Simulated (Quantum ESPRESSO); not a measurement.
**Fixed-spin-moment curve of Mn3Si**

Wanted: E(M) for Mn3Si from a parallel start.

Calculated with Quantum ESPRESSO 7.5; PBE; plane waves with GBRV 1.5 PBE potentials, no spin-orbit coupling.

## (1) Starting point

It takes space group Fm-3m (No. 225, cubic). Conventional cell: a = 5.722 Å, b = 5.722 Å, c = 5.722 Å, α = 90.00°, β = 90.00°, γ = 90.00°. Nearest to Mn lie 8 Mn at 2.48 Å and 6 Si at 2.86 Å. Mn has 4 Si at 2.48 Å and 4 Mn at 2.48 Å nearest. Nearest to Si lie 14 Mn at 2.48 to 2.86 Å. Farther neighbours are not listed.

The cell comes from the Crystallography Open Database.

## (2) No moment imposed

File pw.in:

```
&CONTROL
  calculation = 'scf'
  prefix = 'pwscf'
  outdir = './tmp'
  pseudo_dir = './pseudo'
  disk_io = 'nowf'
/
&SYSTEM
  ibrav = 0
  nat = 4
  ntyp = 2
  ecutwfc = 40
  ecutrho = 280
  nbnd = 39
  occupations = 'smearing'
  smearing = 'fd'
  degauss = 0.00734986
  nspin = 2
  starting_magnetization(1) = 0.2333
  starting_magnetization(2) = 0
/
&ELECTRONS
  conv_thr = 8d-09
  electron_maxstep = 150
  mixing_beta = 0.3
/
ATOMIC_SPECIES
Mn     54.9380 mn_pbe_v1.5.uspp.F.UPF
Si     28.0850 si_pbe_v1.uspp.F.UPF
CELL_PARAMETERS bohr
   0.0000000000    5.4065064426    5.4065064426
   5.4065064426    0.0000000000    5.4065064426
   5.4065064426    5.4065064426    0.0000000000
ATOMIC_POSITIONS crystal
Mn      0.5000000000    0.5000000000    0.5000000000
Mn      0.2500000000    0.2500000000    0.2500000000
Mn      0.7500000000    0.7500000000    0.7500000000
Si      0.0000000000    0.0000000000    0.0000000000
K_POINTS automatic
8 8 8 0 0 0
```

Command:

```bash
$ OMP_NUM_THREADS=1 mpirun -n 2 pw.x -nk 2 -in pw.in > pw.out
```

Output:

```text
Program PWSCF v.7.5 starts

     Message from routine setup:
     using ibrav=0 with symmetry is DISCOURAGED, use correct ibrav instead

     K-points division:     npool     =       2
     Subspace diagonalization in iterative solution of the eigenvalue problem:

     G-vector sticks info
     --------------------
     sticks:   dense  smooth     PW     G-vecs:    dense   smooth      PW
     Sum        1135     649    199                25101    10849    1893

     Using Slab Decomposition

     bravais-lattice index     =            0
     lattice parameter (alat)  =       7.6460  a.u.
     unit-cell volume          =     316.0677 (a.u.)^3
     number of atoms/cell      =            4
     number of atomic types    =            2
     number of electrons       =        49.00
     number of Kohn-Sham states=           39
     kinetic-energy cutoff     =      40.0000  Ry
     charge density cutoff     =     280.0000  Ry
     scf convergence threshold =      8.0E-09
     mixing beta               =       0.3000
     number of iterations used =            8  plain     mixing
     Exchange-correlation= SLA  PW   PBE  PBE
                           (   1   4   3   4   0   0   0)

     celldm(1)=   7.645955  celldm(2)=   0.000000  celldm(3)=   0.000000
     celldm(4)=   0.000000  celldm(5)=   0.000000  celldm(6)=   0.000000

     crystal axes: (cart. coord. in units of alat)
               a(1) = (   0.000000   0.707107   0.707107 )
               a(2) = (   0.707107   0.000000   0.707107 )
               a(3) = (   0.707107   0.707107   0.000000 )

     reciprocal axes: (cart. coord. in units 2 pi/alat)
               b(1) = ( -0.707107  0.707107  0.707107 )
               b(2) = (  0.707107 -0.707107  0.707107 )
               b(3) = (  0.707107  0.707107 -0.707107 )

     PseudoPot. # 1 for Mn read from file:
     mn_pbe_v1.5.uspp.F.UPF
     Pseudo is Ultrasoft + core correction, Zval = 15.0
     Generated by new atomic code, or converted to UPF format
     Using radial grid of  859 points,  6 beta functions with:
                l(1) =   0
                l(2) =   0
                l(3) =   1
                l(4) =   1
                l(5) =   2
                l(6) =   2
     Q(r) pseudized with  8 coefficients,  rinner =    0.950   0.950   0.950
                                                       0.950   0.950

     PseudoPot. # 2 for Si read from file:
     si_pbe_v1.uspp.F.UPF
     Pseudo is Ultrasoft + core correction, Zval =  4.0
     Generated by new atomic code, or converted to UPF format
     Using radial grid of  899 points,  6 beta functions with:
                l(1) =   0
                l(2) =   0
                l(3) =   1
                l(4) =   1
                l(5) =   2
                l(6) =   2
     Q(r) pseudized with  8 coefficients,  rinner =    0.900   0.900   0.900
                                                       0.900   0.900

     atomic species   valence    mass     pseudopotential
     Mn               15.00    54.93800     Mn( 1.00)
     Si                4.00    28.08500     Si( 1.00)

     Starting magnetic structure
     atomic species   magnetization
     Mn              0.233
     Si              0.000

     48 Sym. Ops., with inversion, found

   Cartesian axes

     site n.     atom                  positions (alat units)
         1        Mn     tau(   1) = (   0.7071068   0.7071068   0.7071068  )
         2        Mn     tau(   2) = (   0.3535534   0.3535534   0.3535534  )
         3        Mn     tau(   3) = (   1.0606602   1.0606602   1.0606602  )
         4        Si     tau(   4) = (   0.0000000   0.0000000   0.0000000  )

     number of k points=    29  Fermi-Dirac smearing, width (Ry)=  0.0073
                       cart. coord. in units 2pi/alat
        k(    1) = (   0.0000000   0.0000000   0.0000000), wk =   0.0019531
        k(    2) = (   0.0883883   0.0883883  -0.0883883), wk =   0.0156250
        k(    3) = (   0.1767767   0.1767767  -0.1767767), wk =   0.0156250
        k(    4) = (   0.2651650   0.2651650  -0.2651650), wk =   0.0156250
        k(    5) = (  -0.3535534  -0.3535534   0.3535534), wk =   0.0078125
        [... 24 further k-points ...]

     Dense  grid:    25101 G-vectors     FFT dimensions: (  45,  45,  45)

     Smooth grid:    10849 G-vectors     FFT dimensions: (  32,  32,  32)

     Check: negative core charge=   -0.000059
     Generating pointlists ...
     new r_m :   0.2526 (alat units)  1.9314 (a.u.) for type    1
     new r_m :   0.2526 (alat units)  1.9314 (a.u.) for type    2

     Initial potential from superposition of free atoms

     starting charge      47.4991, renormalised to      49.0000
     Starting wfcs are   43 randomized atomic wfcs

     Self-consistent Calculation

     iteration #  1     ecut=    40.00 Ry     beta= 0.30
     Davidson diagonalization with overlap
     ethr =  1.00E-02,  avg # of iterations =  4.7

     total energy              =    -642.08820122 Ry
     estimated scf accuracy    <       4.90009007 Ry

     total magnetization       =     4.58 Bohr mag/cell
     absolute magnetization    =     4.80 Bohr mag/cell

     iteration #  2     ecut=    40.00 Ry     beta= 0.30
     Davidson diagonalization with overlap
     ethr =  1.00E-02,  avg # of iterations =  2.1

     total energy              =    -642.90493412 Ry
     estimated scf accuracy    <       1.42001437 Ry

     total magnetization       =     6.70 Bohr mag/cell
     absolute magnetization    =     7.03 Bohr mag/cell

     iteration #  3     ecut=    40.00 Ry     beta= 0.30
     Davidson diagonalization with overlap
     ethr =  2.90E-03,  avg # of iterations =  1.6

     total energy              =    -642.99508061 Ry
     estimated scf accuracy    <       4.52141935 Ry

     total magnetization       =     6.64 Bohr mag/cell
     absolute magnetization    =     6.76 Bohr mag/cell

     [... further iterations left out ...]

     iteration # 40     ecut=    40.00 Ry     beta= 0.30
     Davidson diagonalization with overlap
     ethr =  3.83E-09,  avg # of iterations =  1.5

     total energy              =    -643.31444350 Ry
     estimated scf accuracy    <       0.00000198 Ry

     total magnetization       =     1.03 Bohr mag/cell
     absolute magnetization    =     4.59 Bohr mag/cell

     iteration # 41     ecut=    40.00 Ry     beta= 0.30
     Davidson diagonalization with overlap
     ethr =  3.83E-09,  avg # of iterations =  1.0

     total energy              =    -643.31444370 Ry
     estimated scf accuracy    <       0.00000077 Ry

     total magnetization       =     1.03 Bohr mag/cell
     absolute magnetization    =     4.59 Bohr mag/cell

     iteration # 42     ecut=    40.00 Ry     beta= 0.30
     Davidson diagonalization with overlap
     ethr =  1.57E-09,  avg # of iterations =  1.8

     total energy              =    -643.31444440 Ry
     estimated scf accuracy    <       0.00000017 Ry

     total magnetization       =     1.03 Bohr mag/cell
     absolute magnetization    =     4.58 Bohr mag/cell

     iteration # 43     ecut=    40.00 Ry     beta= 0.30
     Davidson diagonalization with overlap
     ethr =  3.44E-10,  avg # of iterations =  1.9

     Magnetic moment per site  (integrated on atomic sphere of radius R)
     atom   1 (R=0.253)  charge= 13.3166  magn=  2.6055
     atom   2 (R=0.253)  charge= 13.3895  magn= -0.8324
     atom   3 (R=0.253)  charge= 13.3895  magn= -0.8324
     atom   4 (R=0.253)  charge=  2.1379  magn=  0.0433

     End of self-consistent calculation

     [... lines left out ...]
     the Fermi energy is    17.1621 ev

!    total energy              =    -643.31444445 Ry
     estimated scf accuracy    <          4.3E-09 Ry
     smearing contrib. (-TS)   =      -0.00705073 Ry
     internal energy E=F+TS    =    -643.30739373 Ry

     The total energy is F=E-TS. E is the sum of the following terms:
     one-electron contribution =    -302.79849679 Ry
     hartree contribution      =     178.62940877 Ry
     xc contribution           =     -84.15367252 Ry
     ewald contribution        =    -434.98463318 Ry

     total magnetization       =     1.03 Bohr mag/cell
     absolute magnetization    =     4.58 Bohr mag/cell

     convergence has been achieved in  43 iterations

=------------------------------------------------------------------------------=
   JOB DONE.
=------------------------------------------------------------------------------=
```

It took 60 s on 2 MPI ranks of Intel Xeon 6975P-C (Granite Rapids), shared host; peak memory 0.25 GiB; 2 min of CPU time.

Spin moment in the atom's sphere by atom:

| atom | spin moment in the atom's sphere (μB) |
| --- | --- |
| Mn1 | 2.61 |
| Mn2 | -0.83 |
| Mn3 | -0.83 |
| Si4 | 0.04 |

Read from the output:

| Quantity | Value |
| --- | --- |
| smearing term TS | 0.09593 eV |
| magnetization | 1.027 μB |
| absolute magnetization | 4.578 μB |
| final state | ferrimagnetic |

The typed signs were not kept.

## (3) Moment fixed at 0 μB

The two spin channels are filled to separate Fermi energies, so that the total moment meets the target. Half of the up one less the down one is the slope dE/dM.

Edit pw.in of step 2 so:

```diff
@@ -13,3 +13,3 @@
   ecutrho = 280
-  nbnd = 39
+  nbnd = 35
   occupations = 'smearing'
@@ -18,4 +18,5 @@
   nspin = 2
-  starting_magnetization(1) = 0.2333
+  starting_magnetization(1) = 0.0117
   starting_magnetization(2) = 0
+  tot_magnetization = 0
 /
```

Output:

```text
     [... lines left out ...]
Program PWSCF v.7.5 starts
     [... lines left out ...]
     number of atoms/cell      =            4
     [... lines left out ...]
     number of electrons       =        49.00 (up:  24.50, down:  24.50)
     number of Kohn-Sham states=           35
     kinetic-energy cutoff     =      40.0000  Ry
     charge density cutoff     =     280.0000  Ry
     scf convergence threshold =      8.0E-09
     [... lines left out ...]
     48 Sym. Ops., with inversion, found
     [... lines left out ...]
     number of k points=    29  Fermi-Dirac smearing, width (Ry)=  0.0073
     [... lines left out ...]
     iteration # 14     ecut=    40.00 Ry     beta= 0.30
     [... lines left out ...]
     Magnetic moment per site  (integrated on atomic sphere of radius R)
     atom   1 (R=0.253)  charge= 13.3162  magn= -0.0009
     atom   2 (R=0.253)  charge= 13.3848  magn=  0.0005
     atom   3 (R=0.253)  charge= 13.3848  magn=  0.0005
     atom   4 (R=0.253)  charge=  2.1175  magn= -0.0000
     [... lines left out ...]
     the spin up/dw Fermi energies are    17.1611   17.1609 ev
!    total energy              =    -643.27626098 Ry
     estimated scf accuracy    <          6.3E-09 Ry
     smearing contrib. (-TS)   =      -0.01598731 Ry
     [... lines left out ...]
     total magnetization       =    -0.00 Bohr mag/cell
     absolute magnetization    =     0.00 Bohr mag/cell
     convergence has been achieved in  14 iterations
```

It took 19 s on 2 MPI ranks; peak memory 0.24 GiB.

This step gave:

- magnetization: 0 μB
- absolute magnetization: 0 μB
- half the difference of the two Fermi energies: 0.1 meV
- largest moment: 0 μB

## (4) Moment fixed at 0.471 μB

Edit pw.in of step 3 so:

```diff
@@ -20,3 +20,3 @@
   starting_magnetization(2) = 0
-  tot_magnetization = 0
+  tot_magnetization = 0.471
 /
```

Output:

```text
     [... lines left out ...]
Program PWSCF v.7.5 starts
     [... lines left out ...]
     number of atoms/cell      =            4
     [... lines left out ...]
     number of electrons       =        49.00 (up:  24.74, down:  24.26)
     number of Kohn-Sham states=           35
     kinetic-energy cutoff     =      40.0000  Ry
     charge density cutoff     =     280.0000  Ry
     scf convergence threshold =      8.0E-09
     [... lines left out ...]
     48 Sym. Ops., with inversion, found
     [... lines left out ...]
     number of k points=    29  Fermi-Dirac smearing, width (Ry)=  0.0073
     [... lines left out ...]
     iteration # 23     ecut=    40.00 Ry     beta= 0.30
     [... lines left out ...]
     Magnetic moment per site  (integrated on atomic sphere of radius R)
     atom   1 (R=0.253)  charge= 13.3234  magn= -0.5604
     atom   2 (R=0.253)  charge= 13.3823  magn=  0.5179
     atom   3 (R=0.253)  charge= 13.3823  magn=  0.5179
     atom   4 (R=0.253)  charge=  2.1195  magn= -0.0170
     [... lines left out ...]
     the spin up/dw Fermi energies are    17.3716   17.1435 ev
!    total energy              =    -643.27542868 Ry
     estimated scf accuracy    <          2.0E-09 Ry
     smearing contrib. (-TS)   =      -0.01651190 Ry
     [... lines left out ...]
     total magnetization       =     0.47 Bohr mag/cell
     absolute magnetization    =     1.72 Bohr mag/cell
     convergence has been achieved in  23 iterations
```

Wall time 31 s (2 MPI ranks); peak memory 0.27 GiB.

Spin moment in the atom's sphere by atom:

| atom | spin moment in the atom's sphere (μB) |
| --- | --- |
| Mn1 | -0.560 |
| Mn2 | 0.518 |
| Mn3 | 0.518 |
| Si4 | -0.017 |

Read from the output:

```yaml
magnetization: 0.471 μB
absolute_magnetization: 1.715 μB
half_the_difference_of_the_two_fermi_energies: 114 meV
```

## (5) Moment fixed at 0.942 μB

Edit pw.in of step 4 so:

```diff
@@ -18,5 +18,5 @@
   nspin = 2
-  starting_magnetization(1) = 0.0117
+  starting_magnetization(1) = 0.0209
   starting_magnetization(2) = 0
-  tot_magnetization = 0.471
+  tot_magnetization = 0.942
 /
```

Output:

```text
     [... lines left out ...]
Program PWSCF v.7.5 starts
     [... lines left out ...]
     number of atoms/cell      =            4
     [... lines left out ...]
     number of electrons       =        49.00 (up:  24.97, down:  24.03)
     number of Kohn-Sham states=           35
     kinetic-energy cutoff     =      40.0000  Ry
     charge density cutoff     =     280.0000  Ry
     scf convergence threshold =      8.0E-09
     [... lines left out ...]
     48 Sym. Ops., with inversion, found
     [... lines left out ...]
     number of k points=    29  Fermi-Dirac smearing, width (Ry)=  0.0073
     [... lines left out ...]
     iteration # 36     ecut=    40.00 Ry     beta= 0.30
     [... lines left out ...]
     Magnetic moment per site  (integrated on atomic sphere of radius R)
     atom   1 (R=0.253)  charge= 13.3337  magn= -1.0447
     atom   2 (R=0.253)  charge= 13.3809  magn=  1.0079
     atom   3 (R=0.253)  charge= 13.3809  magn=  1.0079
     atom   4 (R=0.253)  charge=  2.1251  magn= -0.0372
     [... lines left out ...]
     the spin up/dw Fermi energies are    17.5869   17.1722 ev
!    total energy              =    -643.26878020 Ry
     estimated scf accuracy    <          2.2E-09 Ry
     smearing contrib. (-TS)   =      -0.02101148 Ry
     [... lines left out ...]
     total magnetization       =     0.94 Bohr mag/cell
     absolute magnetization    =     3.29 Bohr mag/cell
     convergence has been achieved in  36 iterations
```

It took 47 s on 2 MPI ranks; peak memory 0.27 GiB.

Numbers from this step:

```yaml
magnetization: 0.942 μB
absolute_magnetization: 3.286 μB
half_the_difference_of_the_two_fermi_energies: 207.3 meV
largest_moment: 1.045 μB
```

[end of part 1 of 2]

[Logs and program files are shortened in this print: banners, set-up blocks, solver, clock and traceback lines can be left out without a mark of their own.]

[Logs are printed without paths, hosts, clocks, repeated set-up lines and the standing remarks that a program may print on its own settings, such as how far it seeks lower states.]

[Hosts, paths, dates, database ids (printed as entryN), source tags and the programs' standing remarks are cut or masked in the printed files.]

[Where a cell is said to come from a database of computed structures, the database is the Materials Project.]
